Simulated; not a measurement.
**V_B in BP (F-43m), charge −2**

Aim: the structure, spin and electronic states of V_B in BP (F-43m) with charge −2. The model is a cell of 54 host atoms with 1 B taken out.

Calculated with an electronic-structure code; plane-wave PAW DFT, r2SCAN; relaxation and single points of a defect supercell at fixed charge in a uniform background.

## (1) The starting structure

The cell holds 53 atoms: 26 B and 27 P. Its edges and angles: a = 9.479 Å, b = 9.479 Å, c = 9.479 Å, α = 60.0°, β = 60.0°, γ = 60.0°. It derives from BP (space group F-43m). Nearest the centre at fractional (0.667, 0.333, 0.667): P22 at 1.93 Å, P40 at 1.93 Å, P28 at 1.93 Å, P24 at 1.93 Å, B41 at 3.16 Å, B37 at 3.16 Å, B35 at 3.16 Å, B43 at 3.16 Å. The cell carries charge −2.

As a file:

```xyz
53
Lattice="0.0000 6.7025 6.7025 6.7025 0.0000 6.7025 6.7025 6.7025 0.0000" Properties=species:S:1:pos:R:3 pbc="T T T"
B     0.0000    0.0000    0.0000
P     3.3512    3.3512    3.3512
B     2.2342    2.2342    0.0000
P     5.5854    5.5854    3.3512
B     4.4683    4.4683    0.0000
P     7.8196    7.8196    3.3512
B     2.2342    0.0000    2.2342
P     5.5854    3.3512    5.5854
B     4.4683    2.2342    2.2342
P     7.8196    5.5854    5.5854
B     6.7025    4.4683    2.2342
P    10.0537    7.8196    5.5854
B     4.4683    0.0000    4.4683
P     7.8196    3.3512    7.8196
B     6.7025    2.2342    4.4683
P    10.0537    5.5854    7.8196
B     8.9367    4.4683    4.4683
P    12.2879    7.8196    7.8196
B     0.0000    2.2342    2.2342
P     3.3512    5.5854    5.5854
B     2.2342    4.4683    2.2342
P     5.5854    7.8196    5.5854
B     4.4683    6.7025    2.2342
P     7.8196   10.0537    5.5854
B     2.2342    2.2342    4.4683
P     5.5854    5.5854    7.8196
B     4.4683    4.4683    4.4683
P     7.8196    7.8196    7.8196
B     6.7025    6.7025    4.4683
P    10.0537   10.0537    7.8196
B     4.4683    2.2342    6.7025
P     7.8196    5.5854   10.0537
B     6.7025    4.4683    6.7025
P    10.0537    7.8196   10.0537
B     8.9367    6.7025    6.7025
P    12.2879   10.0537   10.0537
B     0.0000    4.4683    4.4683
P     3.3512    7.8196    7.8196
B     2.2342    6.7025    4.4683
P     5.5854   10.0537    7.8196
B     4.4683    8.9367    4.4683
P     7.8196   12.2879    7.8196
B     2.2342    4.4683    6.7025
P     5.5854    7.8196   10.0537
B     4.4683    6.7025    6.7025
P     7.8196   10.0537   10.0537
P    10.0537   12.2879   10.0537
B     4.4683    4.4683    8.9367
P     7.8196    7.8196   12.2879
B     6.7025    6.7025    8.9367
P    10.0537   10.0537   12.2879
B     8.9367    8.9367    8.9367
P    12.2879   12.2879   12.2879
```

Screening for the image-charge correction: ε∞ = 9.31, ε0 = 9.42, computed on the host (DFPT, PBEsol, on the r2SCAN cell), and a cell off the functional's own equilibrium shifts the ionic part.

The relaxed host is scaled by −1.5 % along all axes; the dielectric constants are those of the unstrained host.

The cell's shortest repeat is 9.5 Å.

Spin is on, and the cell's moment is fixed at 1 μB.

## (2) Relaxing the atoms, r2SCAN

Random displacements of about 0.05 Å break the site symmetry at the start, so that the relaxation can reach a distorted minimum if there is one. Forces are taken on a 2×2×2 shifted mesh. The cell holds 2 electrons more than the neutral one, with a uniform background that keeps it neutral on the whole. The electron count is odd, so at least one spin is unpaired; this run locks the moment at 1 μB.

qm2_M1.relax/input.yaml reads:

```yaml
crystal:
  lattice:
    - [0.0, 2.23416263, 2.23416263]
    - [2.23416263, 0.0, 2.23416263]
    - [2.23416263, 2.23416263, 0.0]
  atoms:
    - { symbol: B, position: [0.0, 0.0, 0.0] }
    - { symbol: P, position: [0.75, 0.75, 0.75] }
  supercell: [3, 3, 3]
  defects: [{ vacancy: 46 }]
total_charge: -2
basis:
  ecutwfc: 500
  xc_grid: 2
hamiltonian:
  xc: r2scan
  pseudopotentials: { kind: paw, paw: { folder: soft_1 } }
kpoints:
  mp_grid: { grid: [2, 2, 2], shift: [0.5, 0.5, 0.5] }
magnetization:
  spin_polarized: true
  initial_magnetization: 1
  spin_locking: { lock_magnetization: hard }
scf:
  occupations: { method: fixed }
  max_iter: 80
output:
  forces: true
  charged_corrections: { epsilon: 9.31, static_epsilon: 9.42 }
relax:
  f_tol: 0.02
  max_steps: 80
  random_displacement: { amplitude: 0.05, seed: 8797 }
checkpoint:
  write: "../qm2_M1.relax.run"
  compress: false
  write_wavefunctions: true
  write_every: 100000
```

Command:

```sh
$ dft run input.yaml --threads 8 --pin off --max-ram 15073MiB --backend cpu --events-out ev --progress --plain --runs-dir out
```

Numbers of over 12 decimals in the logs are rounded to 6 here.

Log:

```text
[... repeated set-up lines and file paths are left out, and long positions are rounded to six places ...]
Warning: This run holds its total moment fixed (magnetization.spin_locking.lock_magnetization: hard) and mixes its density by anderson or broyden (scf.mixing.algorithm, typed or taken by auto). [...]
Engine: dft, x86_64-unknown-linux-gnu
Pseudopotentials: kind: paw
Pseudopotential: B, paw, valence charge 3, recommended cutoff 500 eV (meta_gga), soft_1/B.paw
Pseudopotential: P, paw, valence charge 5, recommended cutoff 500 eV (meta_gga), soft_1/P.paw
Functional definition: r2SCAN
  parameter k0 = 0.174
  parameter k1 = 0.065
  parameter a1 = 4.9479
  exchange = r2scan_x(k0 = k0, k1 = k1, a1 = a1)
  correlation = r2scan_c
Crystal: 53 atoms, lattice volume = 602.196 Å³
Basis set: ecut = 500 eV, 15353 PW (Γ), exchange–correlation on 144×144×144 points (8 copies of the dense FFT grid, shifted against one another)
Bands: 161, of which v1, the nominal top of the filled ones, is band 108 counted from 1 (107 counted from 0)
Symmetry: 1 space group operations
k-points: 4 of 8 (time reversal used)
Non-local potential: B, projectors of the file, l = 0: 2, l = 1: 2, l = 2: 1
Non-local potential: P, projectors of the file, l = 0: 2, l = 1: 2, l = 2: 1
PAW form: soft (Blöchl's): semilocal exchange-correlation on the pseudo side does not see the compensation charge
PAW frozen core: B, regenerated for the run's functional (the file was generated under x = pbe(κ = 0.804, μ = 0.219515), c = pbe(β = 0.066725))
PAW frozen core: P, regenerated for the run's functional (the file was generated under x = pbe(κ = 0.804, μ = 0.219515), c = pbe(β = 0.066725))
PAW one-centre angular grid: B, 302 points (default); XC on 223 of its mesh's 2233 points in the sphere
PAW one-centre angular grid: P, 302 points (default); XC on 160 Gauss nodes
Initial density: superposition of atomic densities (chi_scale 0.1, normalization cell)
Starting moments: Σ|m| = 1 μB on 53 of 53 sites
Initial wavefunctions: pseudopotential atomic-orbital guess
Functional: x = r2scan, c = r2scan; τ floored in thin density (d = 2e-4 eV/Å³)
SCF iter   1: F=—  HF=-24577.691223 eV  |F-HF|=—  |Δ(HF+E_count)|=         —  Δρ=4.47e-2 (↑4.47e-2 ↓4.47e-2)  dr2=5.22e1  dr2_τ=1.61e0  dr2_m=3.81e-2  M=1.000 μB ∫|m|=1.003 μB  β_m=1.20  ethr=3.10e-3  ⟨swp⟩=6.0  Hψ=4624  notcnv=0  defer=388
preconditioner: auto → Resta (q_TF=auto, 2.298 Å⁻¹)  ε∞=4.5  [insulator: Δε(μ)=0.031 eV  Ē_g=11.899 eV  n_scr=136 (ndim 8)  ℏωp=22.2 eV  f_vac=0.000  ε∞_Penn≈4.5]
spin=Collinear: Resta preconditioning applied to the charge; magnetization (m = ρ↑ − ρ↓) channel mixes plain (no charge-response kernel on spin).
SCF iter   2: F=—  HF=-24570.990865 eV  |F-HF|=—  |Δ(HF+E_count)|=    6.70e0  Δρ=3.08e-2 (↑3.08e-2 ↓3.08e-2)  dr2=2.35e1  dr2_τ=5.10e-2  dr2_m=8.65e-4  M=1.000 μB ∫|m|=1.077 μB  β_m=1.20  ethr=3.10e-3  ⟨swp⟩=2.0  Hψ=2219  notcnv=0  defer=397  κ⁻¹=1.0e0(r=1)
SCF iter   3: F=—  HF=-24567.194985 eV  |F-HF|=—  |Δ(HF+E_count)|=    3.80e0  Δρ=1.07e-2 (↑1.06e-2 ↓1.07e-2)  dr2=2.49e0  dr2_τ=1.06e-2  dr2_m=9.05e-4  M=1.000 μB ∫|m|=1.147 μB  β_m=1.20  ethr=3.10e-3  ⟨swp⟩=2.4  Hψ=1831  notcnv=0  defer=402  κ⁻¹=6.6e-2(r=2)
SCF iter   4: F=—  HF=-24567.098799 eV  |F-HF|=—  |Δ(HF+E_count)|=   9.62e-2  Δρ=5.28e-3 (↑5.27e-3 ↓5.28e-3)  dr2=6.77e-1  dr2_τ=2.17e-3  dr2_m=1.25e-4  M=1.000 μB ∫|m|=1.128 μB  β_m=1.20  ethr=1.16e-3  ⟨swp⟩=3.0  Hψ=1587  notcnv=0  defer=405  κ⁻¹=5.9e-3(r=3)
SCF iter   5: F=—  HF=-24567.069988 eV  |F-HF|=—  |Δ(HF+E_count)|=   2.88e-2  Δρ=9.69e-4 (↑9.45e-4 ↓9.69e-4)  dr2=1.31e-2  dr2_τ=4.27e-4  dr2_m=3.06e-4  M=1.000 μB ∫|m|=1.100 μB  β_m=1.20  ethr=3.15e-4  ⟨swp⟩=3.0  Hψ=1801  notcnv=0  defer=407  κ⁻¹=1.3e-4(r=4)
SCF iter   6: F=—  HF=-24567.074745 eV  |F-HF|=—  |Δ(HF+E_count)|=   4.76e-3  Δρ=6.80e-4 (↑6.80e-4 ↓6.73e-4)  dr2=5.28e-3  dr2_τ=1.73e-4  dr2_m=2.01e-5  M=1.000 μB ∫|m|=1.116 μB  β_m=1.20  ethr=6.11e-6  ⟨swp⟩=3.0  Hψ=1765  notcnv=0  defer=412  κ⁻¹=8.5e-5(r=5)
SCF iter   7: F=—  HF=-24567.077243 eV  |F-HF|=—  |Δ(HF+E_count)|=   2.50e-3  Δρ=3.19e-4 (↑2.97e-4 ↓3.19e-4)  dr2=1.44e-3  dr2_τ=2.72e-5  dr2_m=3.55e-5  M=1.000 μB ∫|m|=1.118 μB  β_m=1.20  ethr=2.45e-6  ⟨swp⟩=3.0  Hψ=2082  notcnv=0  defer=412  κ⁻¹=1.8e-5(r=6)
SCF iter   8: F=—  HF=-24567.077756 eV  |F-HF|=—  |Δ(HF+E_count)|=   5.13e-4  Δρ=2.15e-4 (↑1.87e-4 ↓2.15e-4)  dr2=8.69e-4  dr2_τ=8.31e-6  dr2_m=7.70e-6  M=1.000 μB ∫|m|=1.114 μB  β_m=1.20  ethr=6.72e-7  ⟨swp⟩=2.2  Hψ=1616  notcnv=0  defer=412  κ⁻¹=4.8e-6(r=7)
SCF iter   9: F=—  HF=-24567.077894 eV  |F-HF|=—  |Δ(HF+E_count)|=   1.37e-4  Δρ=8.72e-5 (↑8.72e-5 ↓7.66e-5)  dr2=7.63e-5  dr2_τ=1.55e-6  dr2_m=9.00e-6  M=1.000 μB ∫|m|=1.114 μB  β_m=1.20  ethr=4.04e-7  ⟨swp⟩=2.5  Hψ=1640  notcnv=0  defer=412  κ⁻¹=2.3e-6(r=8)
SCF iter  10: F=—  HF=-24567.077988 eV  |F-HF|=—  |Δ(HF+E_count)|=   9.46e-5  Δρ=7.83e-5 (↑2.79e-5 ↓7.83e-5)  dr2=1.02e-4  dr2_τ=6.82e-7  dr2_m=1.02e-5  M=1.000 μB ∫|m|=1.115 μB  β_m=1.20  ethr=3.55e-8  ⟨swp⟩=3.0  Hψ=1664  notcnv=0  defer=412  κ⁻¹=7.3e-7(r=8)
SCF iter  11: F=—  HF=-24567.078000 eV  |F-HF|=—  |Δ(HF+E_count)|=   1.11e-5  Δρ=4.79e-5 (↑1.87e-5 ↓4.79e-5)  dr2=4.00e-5  dr2_τ=2.98e-7  dr2_m=3.32e-6  M=1.000 μB ∫|m|=1.114 μB  β_m=1.20  ethr=3.55e-8  ⟨swp⟩=2.6  Hψ=1631  notcnv=0  defer=412  κ⁻¹=1.7e-6(r=8)
SCF iter  12: F=—  HF=-24567.078002 eV  |F-HF|=—  |Δ(HF+E_count)|=   2.62e-6  Δρ=1.16e-5 (↑8.96e-6 ↓1.16e-5)  dr2=2.83e-6  dr2_τ=7.62e-8  dr2_m=1.10e-7  M=1.000 μB ∫|m|=1.114 μB  β_m=1.20  ethr=4.65e-9  ⟨swp⟩=3.4  Hψ=4366  notcnv=0  κ⁻¹=1.5e-6(r=8)
SCF iter  13: F=—  HF=-24567.078001 eV  |F-HF|=—  |Δ(HF+E_count)|=   8.75e-7  Δρ=9.25e-6 (↑6.19e-6 ↓9.25e-6)  dr2=1.69e-6  dr2_τ=3.77e-8  dr2_m=1.14e-7  M=1.000 μB ∫|m|=1.114 μB  β_m=1.20  ethr=1.32e-9  ⟨swp⟩=4.5  Hψ=3011  notcnv=0  κ⁻¹=6.6e-5(r=8)
SCF iter  14: F=-24567.078001 eV  HF=-24567.078001 eV  |F-HF|=7.00e-8  |Δ(HF+E_count)|=   2.39e-7  Δρ=3.19e-6 (↑2.55e-6 ↓3.19e-6)  dr2=1.55e-7  dr2_τ=6.92e-9  dr2_m=1.55e-8  M=1.000 μB ∫|m|=1.114 μB  ethr=7.86e-10  ⟨swp⟩=4.5  Hψ=2991  notcnv=0
SCF 1 converged in 14 iterations: F = -24567.078001 eV  dr2 = 1.55e-7
  greatest PAW one-centre occupation: 0.788 electrons in one spin orbital (limit 2), on the P atom at site 23 (counted from 0), in its partial waves of l = 0
relax step   1: F+E_penalty+E_count = -24567.07800097 eV  Δ(F+E_penalty+E_count) = +0.000e0 eV  max|allowed force component| = 1.669e0 eV/Å  Δτ_max = 0.0000 Å  (14 SCF iters, dr2 threshold 1.00e-5 eV, accepted)
[... the SCF cycles and remarks between the steps are left out from here to the last step ...]
[...]
SCF iter   5: F=—  HF=-24568.665677 eV  |F-HF|=—  |Δ(HF+E_count)|=   1.74e-4  Δρ=2.63e-5 (↑1.98e-5 ↓2.63e-5)  dr2=1.49e-5  dr2_τ=6.38e-8  dr2_m=7.74e-7  M=1.000 μB ∫|m|=1.091 μB  β_m=1.20  ethr=9.49e-9  ⟨swp⟩=2.9  Hψ=1649  notcnv=0  defer=398  κ⁻¹=2.3e-3(r=4)
SCF iter   6: F=—  HF=-24568.665678 eV  |F-HF|=—  |Δ(HF+E_count)|=   8.99e-7  Δρ=9.17e-6 (↑7.47e-6 ↓9.17e-6)  dr2=1.43e-6  dr2_τ=6.89e-9  dr2_m=9.47e-8  M=1.000 μB ∫|m|=1.091 μB  β_m=1.20  ethr=6.91e-9  ⟨swp⟩=3.0  Hψ=1768  notcnv=0  defer=398  κ⁻¹=2.5e-4(r=5)
SCF iter   7: F=—  HF=-24568.665678 eV  |F-HF|=—  |Δ(HF+E_count)|=   4.90e-7  Δρ=5.63e-6 (↑3.23e-6 ↓5.63e-6)  dr2=4.83e-7  dr2_τ=3.63e-9  dr2_m=4.26e-8  M=1.000 μB ∫|m|=1.091 μB  β_m=1.20  ethr=6.65e-10  ⟨swp⟩=2.4  Hψ=1625  notcnv=0  defer=398  κ⁻¹=2.0e-4(r=6)
SCF iter   8: F=—  HF=-24568.665679 eV  |F-HF|=—  |Δ(HF+E_count)|=   1.95e-7  Δρ=2.18e-6 (↑1.57e-6 ↓2.18e-6)  dr2=6.64e-8  dr2_τ=4.21e-10  dr2_m=5.70e-9  M=1.000 μB ∫|m|=1.091 μB  β_m=1.20  ethr=4.65e-11  ⟨swp⟩=3.2  Hψ=4248  notcnv=0  κ⁻¹=1.1e-4(r=7)
SCF iter   9: F=—  HF=-24568.665679 eV  |F-HF|=—  |Δ(HF+E_count)|=   6.61e-8  Δρ=1.00e-6 (↑9.29e-7 ↓1.00e-6)  dr2=1.72e-8  dr2_τ=8.06e-11  dr2_m=3.07e-10  M=1.000 μB ∫|m|=1.091 μB  β_m=1.20  ethr=3.09e-11  ⟨swp⟩=5.0  Hψ=3460  notcnv=0  κ⁻¹=1.5e-5(r=8)
SCF iter  10: F=-24568.665679 eV  HF=-24568.665679 eV  |F-HF|=2.49e-9  |Δ(HF+E_count)|=   1.28e-8  Δρ=5.75e-7 (↑5.75e-7 ↓5.67e-7)  dr2=5.52e-9  dr2_τ=3.21e-11  dr2_m=4.12e-11  M=1.000 μB ∫|m|=1.091 μB  ethr=8.02e-12  ⟨swp⟩=4.0  Hψ=2902  notcnv=0
SCF 11 converged in 10 iterations: F = -24568.665679 eV  dr2 = 5.52e-9
relax step  11: F+E_penalty+E_count = -24568.66567870 eV  Δ(F+E_penalty+E_count) = -3.910e-5 eV  max|allowed force component| = 1.047e-2 eV/Å  Δτ_max = 0.0046 Å  (10 SCF iters, accepted)
NSCF: frozen V_eff on 4 k-points
the band table was solved once a step of the walk had ended and its energy, with any forces and stress, was formed, with the checks that follow a solve (7943 applications of the Hamiltonian). They found nothing against the state; [...]
iter 1 solved again at ethr=2.56e-12 eV; its pass at ethr=3.10e-3 eV (dr2=5.51e-9 eV) is discarded
SCF iter   1: F=—  HF=-24568.665679 eV  |F-HF|=—  |Δ(HF+E_count)|=         —  Δρ=5.75e-7 (↑5.75e-7 ↓5.67e-7)  dr2=5.50e-9  dr2_τ=3.21e-11  dr2_m=4.07e-11  M=1.000 μB ∫|m|=1.091 μB  β_m=1.20  ethr=2.56e-12  ⟨swp⟩=1.0  Hψ=3600  notcnv=0
SCF iter   2: F=-24568.665679 eV  HF=-24568.665679 eV  |F-HF|=1.88e-9  |Δ(HF+E_count)|=   1.28e-9  Δρ=4.34e-7 (↑4.30e-7 ↓4.34e-7)  dr2=3.13e-9  dr2_τ=1.31e-11  dr2_m=3.45e-12  M=1.000 μB ∫|m|=1.091 μB  ethr=2.56e-12  ⟨swp⟩=2.4  Hψ=2144  notcnv=0
SCF 12 converged in 2 iterations: F = -24568.665679 eV  dr2 = 3.13e-9
NSCF: frozen V_eff on 4 k-points
the band table was solved once a step of the walk had ended and its energy, with any forces and stress, was formed, with the checks that follow a solve (4812 applications of the Hamiltonian). They found nothing against the state; [...]
SCF converged after 2 iterations
Stability not checked: this state was not tested for a lower state beside it, because the mixer in use, unlike msr1, does not test its closes by its own steps (another_mixer; see scf.mixing.algorithm and scf.lower_state_search)
Magnetization: 1.0000 μB (108.0000 up, 107.0000 down)
Absolute magnetization: 1.0934 μB (∫|ρ↑−ρ↓|, with the PAW one-centre terms)
Spin contamination: 0.0057 ħ² per cell (⟨S²⟩ above its minimum at these occupations)
Per-site moments (μB) at R_I (Å): [(5.868528031232775e-5, 0.799531), (0.012962, 0.796989), (0.000404532, 0.799445), [... 50 left out ...]
Free energy (F): -24568.665679 eV
Harris-Foulkes:  -24568.665679 eV  (|F-HF|=1.88e-9)
Internal energy: -24568.665679 eV  (E = F + TS)
E sigma→0 (E₀):  -24568.665679 eV
Fermi energy:    10.746291 (↑ 10.437517, ↓ 10.746291) eV
--- Per-component energies (eV) ---
  E_band       = 591.806686
  E_kinetic    = 3296.711418
  E_local      = -1566.114751  (includes V_loc(G=0)·N_el)
  E_nonlocal   = 1054.334712
  E_hartree    = 453.022755
  E_xc         = -2746.991307
  E_vxc        = -2955.727705  (∫ρ·V_xc dr)
  E_paw        = -17356.954234  (= ΣΔE_a)
  E_vpaw       = -277.763925  (= ΣTr[D̂ρ^β])
  E_aug_tail   = 0.000007  (compensation charges beyond the density's cutoff)
  E_vtau       = 134.321435  (kinetic-family band-sum trace: ∫τ·v_τ [+ j·A + Jᵃ·Aᵃ] dr)
  E_ewald      = -7699.742040
  E_core_change = -2.932238  (= ΣΔE_core)
  E_smearing   = -0.000000  (= −TS)
  E_closure    = 0.000000  (closes the sum)
  E_deformation_potential = -33.549000  (in the stress; not in F)
  Σ components = -24568.665679   (vs F -24568.665679, Δ=0.00e0)
--- Forces (eV/Å), atoms counted from 1 ---
  atom   1  B      0.00050686    -0.00033880     0.00007489
  atom   2  P     -0.00435520     0.00728421    -0.00048946
  [... 2 atoms left out ...]
  atom   5  B      0.00159895    -0.00173963    -0.00136914
  [... 5 atoms left out ...]
  atom  11  B      0.00059933    -0.00022721    -0.00103314
  [... 10 atoms left out ...]
  atom  22  P      0.00096112     0.00069076    -0.00143844
  [... 1 atom left out ...]
  atom  24  P     -0.00808165     0.01051324    -0.00443423
  atom  25  B     -0.00068513     0.00071379     0.00023297
  [... 2 atoms left out ...]
  atom  28  P     -0.00674933    -0.00043450     0.00663343
  [... 6 atoms left out ...]
  atom  35  B      0.00093932    -0.00146680    -0.00226751
  [... 4 atoms left out ...]
  atom  40  P      0.00677123     0.00333536    -0.00250667
  [... 2 atoms left out ...]
  atom  43  B     -0.00173703    -0.00076084     0.00174357
  [... 8 atoms left out ...]
  atom  52  B      0.00046026    -0.00059794     0.00040430
  [... 1 atom left out ...]
  max |Σ_I F_I| component: 2.45e-3 eV/Å
--- Charged-cell corrections in eV (Makov–Payne, q = -2.000 e, ε = 9.420) ---
  F (periodic)     = -24568.665679  (uncorrected; the corrections below are reported, never added to it)
  E_corr1          = +1.045662  (monopole, q²α_M/2εL)
  F Makov-Payne    = -24567.620017  (F + E_corr1; no measured alignment; for a localised charge, not one spread in a band: unchecked)
  no potential alignment in this run, which stands beside a crystal: run the host's input off dft write-host-input, and read the two finished runs by dft place-levels (neither reads a slab, a wire or a sheet, whose cell leaves a vacuum)
--- Band table (eV; the first three rows and the last of 8) ---
  k-point 0 ↑: bands = ["-6.8903", "-5.8225", "-5.1714", "-5.1701", [... 153 left out ...] "16.0443", "16.0919", "16.2901", "16.2965"]
  k-point 1 ↑: bands = ["-6.5510", "-6.1591", "-5.8304", "-5.4890", [... 153 left out ...] "16.1243", "16.1883", "16.2968", "16.3779"]
  [... further k-points left out ...]
--- Relaxed structure (11 steps of the walk, 8 accepted, 0 SCFs on fresh bases) ---
  F+E_penalty+E_count = -24568.66567870 eV   max|allowed force component| = 1.047e-2 eV/Å
  atoms:
    - { symbol: B, position: [-0.001028, 0.000851, -0.000332] }
    - { symbol: P, position: [0.248961, 0.250894, 0.249159] }
    [... 2 atoms left out ...]
    - { symbol: B, position: [-0.000723, 0.002838, 0.665120] }
    [... 5 atoms left out ...]
    - { symbol: B, position: [-0.000294, 0.331605, 0.664743] }
    [... 10 atoms left out ...]
    - { symbol: P, position: [0.588029, 0.253851, 0.586961] }
    [... 1 atom left out ...]
    - { symbol: P, position: [0.585702, 0.257879, 0.905056] }
    - { symbol: B, position: [0.335566, 0.333332, -0.001137] }
    [... 2 atoms left out ...]
    - { symbol: P, position: [0.585731, 0.571931, 0.590990] }
    [... 6 atoms left out ...]
    - { symbol: B, position: [0.335590, 0.665672, 0.666496] }
    [... 4 atoms left out ...]
    - { symbol: P, position: [0.906223, 0.253446, 0.586493] }
    [... 2 atoms left out ...]
    - { symbol: B, position: [0.664324, 0.332829, 0.000446] }
    [... 8 atoms left out ...]
    - { symbol: B, position: [0.664339, 0.667271, 0.665995] }
    [... 1 atom left out ...]
```

Elapsed: 5.4 min, on 8 threads of Intel Xeon Platinum 8375C at 2.90GHz (Ice Lake), shared host; peak memory 5.2 GiB; 36 min of CPU time.

Step by step:

| step | energy less that of the first step (eV) | largest force component (eV/Å) |
| --- | --- | --- |
| 1 | 0.0000 | 1.6692 |
| 2 | -1.2576 | 0.9340 |
| 3 | -1.5837 | 0.0942 |
| 4 | -1.5756 | 0.1633 |
| 5 | -1.5871 | 0.0156 |
| 6 | -1.5872 | 0.0134 |
| 7 | -1.5872 | 0.0419 |
| 8 | -1.5875 | 0.0119 |
| 9 | -1.5869 | 0.0513 |
| 10 | -1.5876 | 0.0112 |
| 11 | -1.5877 | 0.0105 |

Relaxation steps 4, 7, 9 were tried and not accepted.

The atoms that moved most (Å, from the sites as typed, ahead of the random displacement, the mean shift of all atoms taken out):

| atom | dx | dy | dz | length |
| --- | --- | --- | --- | --- |
| P22 | 0.047 | 0.059 | 0.059 | 0.096 |
| P24 | -0.028 | -0.059 | 0.071 | 0.096 |
| P28 | -0.028 | 0.071 | -0.058 | 0.096 |
| P40 | 0.041 | -0.046 | -0.045 | 0.076 |
| B50 | 0.015 | 0.027 | -0.026 | 0.040 |
| B37 | 0.016 | -0.026 | 0.026 | 0.040 |
| B29 | -0.034 | 0.011 | 0.011 | 0.037 |
| B11 | -0.027 | -0.012 | -0.012 | 0.032 |

The largest force component ends at 0.0105 eV/Å, within the tolerance of 0.02 eV/Å. The energy fell by 1.59 eV, counted from the randomly displaced start.

The atoms nearest to the centre after the run:

| atom | distance (Å) |
| --- | --- |
| P22 | 1.841 |
| P24 | 1.845 |
| P28 | 1.847 |
| P40 | 1.854 |
| B37 | 3.122 |
| B50 | 3.123 |
| B11 | 3.140 |
| B5 | 3.143 |
| B25 | 3.144 |
| B9 | 3.144 |
| B35 | 3.144 |
| B29 | 3.148 |
| B41 | 3.149 |
| B45 | 3.150 |
| B43 | 3.150 |
| B52 | 3.151 |

[end of part 1 of 2]

[Logs are printed without paths, hosts, clocks, repeated set-up lines and the standing remarks that a program may print on its own settings, such as how far it seeks lower states.]

[Hosts, paths, dates, database ids (printed as entryN), source tags and the programs' standing remarks are cut or masked in the printed files.]

[A defect's name tells the site on which it was built; relaxed atoms can leave that site.]

[For some hosts the program warned that the k-mesh of the response run may be too coarse for force constants and the static dielectric constant; such warnings are not shown here.]
